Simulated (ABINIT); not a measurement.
# Quasiparticle gap of CdCl2 (P-4m2) in ABINIT, part 3 of 3

Wanted: ground state, empty states, screening and self-energy for CdCl2 (P-4m2).

ABINIT 10.8.3; LDA and many-body steps on it, plane waves. Known limits of the many-body steps: not at the basis limit; d shell near the gap, gap tends to lie low; no spin-orbit coupling; coarse k mesh.

So far. Step 3 (Bands along the symmetry lines): The gap is 2.710 eV, as in the run before at this level. Step 4 (Empty states on the mesh, 2×2×2 mesh, 81 bands): On this mesh the gap is 2.710 eV.

## 5. Screening, 2×2×2 mesh, 75 bands, screening to 106.1 eV

The RPA dielectric matrix is built and inverted for each q.

This step: RPA screening on LDA, plane waves, norm-conserving pseudopotentials.

Contents of run.abi:

```
acell 3*1.0 Angstrom
rprim 
  4.077075690000 0.000000000000 0.000000000000
  0.000000000000 4.077075690000 0.000000000000
  0.000000000000 0.000000000000 5.346555530000
ntypat 2
znucl 48 17
natom 3
typat 1 2 2
xred 
  0.500000000000 0.500000000000 0.500000000000
  0.000000000000 0.500000000000 0.231148640000
  0.500000000000 0.000000000000 0.768851360000
pp_dirpath "pseudos"
pseudos "Cd.upf, Cl.upf"
ecut 47
ngkpt 2 2 2
nshiftk 1
shiftk 0 0 0
kptopt 1
chksymbreak 0
istwfk *1
occopt 1
irdwfk 1
optdriver 3
nband 75
ecuteps 3.9
inclvkb 2
awtr 1
symchi 1
indata_prefix "in"
outdata_prefix "out"
tmpdata_prefix "tmp"
```

On the command line:

```console
> OMP_NUM_THREADS=1 mpirun -n 4 abinit run.abi > log
```

Numbers of over 12 decimals in the logs are rounded to 6 here.

What it wrote:

```text
.Version 10.8.3 of ABINIT. v10.8.2 released Aug 2026.

 Symmetries : space group P-4 m 2 (#115); Bravais tP (primitive tetrag.)
[... echo of the input left out ...]
== DATASET  1 ==================================================================
-   mpi_nproc: 4, omp_nthreads: 1 (-1 if OMP is not activated)

--- !DatasetInfo
iteration_state: {dtset: 1, }
dimensions: {natom: 3, nkpt: 6, mband: 75, nsppol: 1, nspinor: 1, nspden: 1, mpw: 9248, }
cutoff_energies: {ecut:  47.0, pawecutdg:  -1.0, }
electrons: {nelect:   3.40000000E+01, charge:   0.00000000E+00, occopt:   1.00000000E+00, tsmear:   1.00000000E-02, }

 SCREENING: Calculation of the susceptibility and dielectric matrices

 Based on a program developped by R.W. Godby, V. Olevano, G. Onida, and L. Reining.
 Incorporated in ABINIT by V. Olevano, G.-M. Rignanese, and M. Torrent.
.Using double precision arithmetic ; gwpc =  8

[... cell and pseudopotentials left out ...]
--------------------------------------------------------------------------------

 ==== K-mesh for the wavefunctions ====
 Number of points in the irreducible wedge :     6
[... list of points left out ...]
 Together with  8 symmetry operations and time-reversal symmetry
 yields     8 points in the full Brillouin Zone.

 ==== Q-mesh for the screening function ====
 Number of points in the irreducible wedge :     6
[... list of points left out ...]
 Together with  8 symmetry operations and time-reversal symmetry
 yields     8 points in the full Brillouin Zone.

 setmesh: FFT mesh size selected  =    32x   32x   40
          total number of points  =        40960

 vcoul_init : cutoff-mode = AUXILIARY_FUNCTION
 q-points for optical limit:   1
     1)      0.000010    0.000020    0.000030

- screening: taking advantage of time-reversal symmetry
- Maximum band index for partially occupied states nbvw = 17
- Remaining bands to be divided among processors   nbcw = 58
- Number of bands treated by each node ~14

 Number of electrons calculated from density =   34.0000; Expected =   34.0000
 average of density, n =  0.056691
 r_s =    1.6149
 omega_plasma =   22.9674 [eV]

 calculating chi0 at frequencies [eV] :
  1    0.000000E+00    0.000000E+00
  2    0.000000E+00    2.296735E+01

--------------------------------------------------------------------------------
  q-point number  1        q = ( 0.000000, 0.000000, 0.000000) [r.l.u.]
--------------------------------------------------------------------------------
[... chi0 elements left out ...]
 For q-point:  0.000010 0.000020 0.000030
  dielectric constant =   3.9791
  dielectric constant without local fields =   4.6526

  Average fulfillment of the sum rule on Im[epsilon] for q-point    1 :     43.05  [%]
[... wings left out ...]
  q-point number  2        q = ( 0.500000, 0.000000, 0.000000) [r.l.u.]
--------------------------------------------------------------------------------
[... chi0 elements left out ...]
  Average fulfillment of the sum rule on Im[epsilon] for q-point    2 :     49.28  [%]

 [... 4 further q-points ...]
```

The job ended after 17 s (4 MPI ranks of Arm Neoverse V1, shared host; peak memory 0.98 GiB; 66 s of CPU time).

This step gave:

```yaml
eps_infinity_with_local_fields_on_this_mesh_along_the_program_s_q_direction: 3.979
the_same_without_local_fields: 4.653
plasma_frequency: 22.97 eV
plane_waves_in_the_screening_matrix: 229
```

Local fields lower ε∞ by 14 %. On a Γ-centred mesh this coarse the value itself is usually too large, while a short band sum pulls it down.

## 6. Self-energy, 2×2×2 mesh, 75 bands, screening to 106.1 eV

The self-energy is evaluated for the states that the input lists, and the levels follow from it, in one-shot runs by the linearised quasiparticle equation.

This step: G0W0 on LDA, plane waves, norm-conserving pseudopotentials.

run.abi: that of step 5 with these lines changed.

```diff
@@ -24,8 +24,15 @@
 irdwfk 1
-optdriver 3
+optdriver 4
 nband 75
+gwcalctyp 0
+ecutsigx 47
+symsigma 1
+nkptgw 1
+kptgw 
+  0.0000000000 0.0000000000 0.0000000000
+bdgw 
+  16 19
 ecuteps 3.9
-inclvkb 2
-awtr 1
-symchi 1
+irdscr 1
+ppmodel 1
 indata_prefix "in"
```

What it wrote:

```text
.Version 10.8.3 of ABINIT. v10.8.2 released Aug 2026.

 Symmetries : space group P-4 m 2 (#115); Bravais tP (primitive tetrag.)
[... echo of the input left out ...]
== DATASET  1 ==================================================================
-   mpi_nproc: 4, omp_nthreads: 1 (-1 if OMP is not activated)

--- !DatasetInfo
iteration_state: {dtset: 1, }
dimensions: {natom: 3, nkpt: 6, mband: 75, nsppol: 1, nspinor: 1, nspden: 1, mpw: 9248, }
cutoff_energies: {ecut:  47.0, pawecutdg:  -1.0, }
electrons: {nelect:   3.40000000E+01, charge:   0.00000000E+00, occopt:   1.00000000E+00, tsmear:   1.00000000E-02, }

 SIGMA: Calculation of the GW corrections

 Based on a program developped by R.W. Godby, V. Olevano, G. Onida, and L. Reining.
 Incorporated in ABINIT by V. Olevano, G.-M. Rignanese, and M. Torrent.
.Using double precision arithmetic ; gwpc =  8

[... cell and pseudopotentials left out ...]
--------------------------------------------------------------------------------

 ==== K-mesh for the wavefunctions ====
 Number of points in the irreducible wedge :     6
[... list of points left out ...]
 Together with  8 symmetry operations and time-reversal symmetry
 yields     8 points in the full Brillouin Zone.

 ==== Q-mesh for screening function ====
 Number of points in the irreducible wedge :     6
[... list of points left out ...]
 Together with  8 symmetry operations and time-reversal symmetry
 yields     8 points in the full Brillouin Zone.

 vcoul_init : cutoff-mode = AUXILIARY_FUNCTION
 q-points for optical limit:   1
     1)      0.000010    0.000020    0.000030
 setmesh: FFT mesh size selected  =    48x   48x   64
          total number of points  =       147456

 Number of electrons calculated from density =   34.0000; Expected =   34.0000
 average of density, n =  0.056691
 r_s =    1.6149
 omega_plasma =   22.9674 [eV]

 === KS Band Gaps ===
  >>>> For spin  1
   Minimum direct gap =   2.7104 [eV], located at k-point      :   0.0000  0.0000  0.0000
   Fundamental gap    =   2.7104 [eV], Top of valence bands at :   0.0000  0.0000  0.0000
                                       Bottom of conduction at :   0.0000  0.0000  0.0000
 SIGMA fundamental parameters:
 PLASMON POLE MODEL  1
 number of plane-waves for SigmaX                 9227
 number of plane-waves for SigmaC and W            229
 number of plane-waves for wavefunctions          9227
 number of bands                                    75
 number of independent spin polarizations            1
 number of spinorial components                      1
 number of k-points in IBZ                           6
 number of q-points in IBZ                           6
 number of symmetry operations                       8
 number of k-points in BZ                            8
 number of q-points in BZ                            8
 number of frequencies for dSigma/dE                 9
 frequency step for dSigma/dE [eV]                0.25
 number of omega for Sigma on real axis              0
 max omega for Sigma on real axis  [eV]           0.00
 zcut for avoiding poles [eV]                     0.10

 EPSILON^-1 parameters (SCR file):
 dimension of the eps^-1 matrix on file            229
 dimension of the eps^-1 matrix used               229
 number of plane-waves for wavefunctions          9227
 number of bands                                    75
 number of q-points in IBZ                           6
 number of frequencies                               2
 number of real frequencies                          1
 number of imag frequencies                          1

 matrix elements of self-energy operator (all in [eV])

 Perturbative Calculation

--- !SelfEnergy_ee
iteration_state: {dtset: 1, }
kpoint     : [   0.000,    0.000,    0.000, ]
spin       : 1
KS_gap     :    2.710
QP_gap     :    5.162
Delta_QP_KS:    2.452
data: !SigmaeeData |
     Band     E0 <VxcDFT>   SigX SigC(E0)      Z dSigC/dE  Sig(E)    E-E0       E
       16   0.014 -15.402 -19.711   3.060   0.791  -0.264 -16.390  -0.988  -0.974
       17   0.014 -15.402 -19.711   3.060   0.791  -0.264 -16.390  -0.988  -0.974
       18   2.724 -11.106  -6.430  -2.913   0.831  -0.204  -9.642   1.464   4.188
       19   5.755  -9.237  -4.508  -3.153   0.840  -0.191  -7.914   1.323   7.078

== END DATASET(S) ==============================================================
================================================================================

 -outvars: echo values of variables after computation  --------
           etotal      0.0000000000E+00
            nband          75
             nkpt           6
          spgroup         115
 [... the other variables as echoed above ...]

 Calculation completed.
```

It took 4.2 s on 4 MPI ranks; peak memory 0.68 GiB.

This step gave:

```
G0W0 gap on the points computed              : 5.162 eV
starting gap on the mesh                     : 2.710 eV
k of the valence top                         : 0, 0, 0
k of the conduction bottom                   : 0, 0, 0
Z at the valence top                         : 0.791
Z at the conduction bottom                   : 0.831
least direct G0W0 gap on the computed points : 5.162 eV
```

The gap on the mesh goes from 2.71 eV to 5.16 eV, a correction of +2.45 eV.

Limits: finite bands, cutoff and mesh; d shell near the gap, gap tends to lie low; no spin-orbit coupling; coarse k mesh. v1 is the top filled band, c1 the lowest empty one. Levels before and after the correction, in eV, zero at the valence-band top of each column:

```csv
,conduction bottom,valence top
Kohn-Sham,2.71,0.00
G0W0,5.16,0.00
```

```csv
,level,energy (eV)
Kohn-Sham,Γ v2-v1,0.000
Kohn-Sham,Γ c1,2.710
Kohn-Sham,Γ c2,5.741
G0W0,Γ v2-v1,0.000
G0W0,Γ c1,5.162
G0W0,Γ c2,8.052
```

## 7. Where the time went

Times are wall times on 4 MPI ranks of Arm Neoverse V1, shared host, good to a factor of about two.

```csv
step,time,share,memory (GiB)
ground state,77 s,33 %,0.45
bands along the symmetry lines,84 s,35 %,0.55
empty states on the mesh,56 s,23 %,0.37
screening,17 s,7 %,0.98
self-energy,4.2 s,2 %,0.68
```

## 8. Outcome

```
LDA gap              : 2.71 eV, direct
G0W0 gap on the mesh : 5.16 eV
GW settings          : 2×2×2 mesh, 75 bands, screening to 106.1 eV, Godby-Needs plasmon pole
known limits         : not at the basis limit; d shell near the gap, gap tends to lie low; no spin-orbit coupling; coarse k mesh
```

**Reading.** G0W0 moves the gap on the mesh from 2.71 eV to 5.16 eV (+2.45 eV), with Z of 0.79 and 0.83 at the edges. Local fields lower the RPA ε∞ on this mesh from 4.65 to 3.98; a Γ-centred mesh this coarse tends to raise both, most where the direct gap is narrow, while a short band sum lowers them. Only 1 of the mesh's irreducible points was corrected, so a valley elsewhere could overtake. Bands and cutoff are finite, so the gap is not at the basis limit. The miss can reach some tenths of an eV and take either sign; the mesh is an error of its own. In the G0W0 run levels were corrected at 1 k point alone, so a gap called «on the mesh» is the least over those, and an edge elsewhere would be missed. The 2×2×2 mesh is coarse for this cell, which bears on the long-range parts of exchange and screening. A d shell, filled or nearly so, lies near the gap. One-shot GW converges very slowly in bands there, not always from below, and on a semilocal start the gap tends to come out low; starts rich in exact exchange can overshoot instead. The many-body steps are scalar-relativistic: spin-orbit coupling is not in them.

[Paths, hosts, dates, memory and timing lines, banners, echoed tables and standing remarks are left out of the program output.]

[Logs are printed without paths, hosts, clocks, repeated set-up lines and the standing remarks that a program may print on its own settings, such as how far it seeks lower states.]

[Runs of the session that timed out or met a known fault of the program may be left out.]

[Hosts, paths, dates, database ids (printed as entryN), source tags and the programs' standing remarks are cut or masked in the printed files.]

[G0W0 gaps are taken among the corrected bands and points alone; a level outside them can change the order at an edge.]

[Where the unnamed code stands beside ABINIT at settings called matched, ABINIT's density can come from a denser mesh and the files from another edition; pairs whose starting gaps differed by over 0.03 eV were left out, so agreement reads better than it is.]
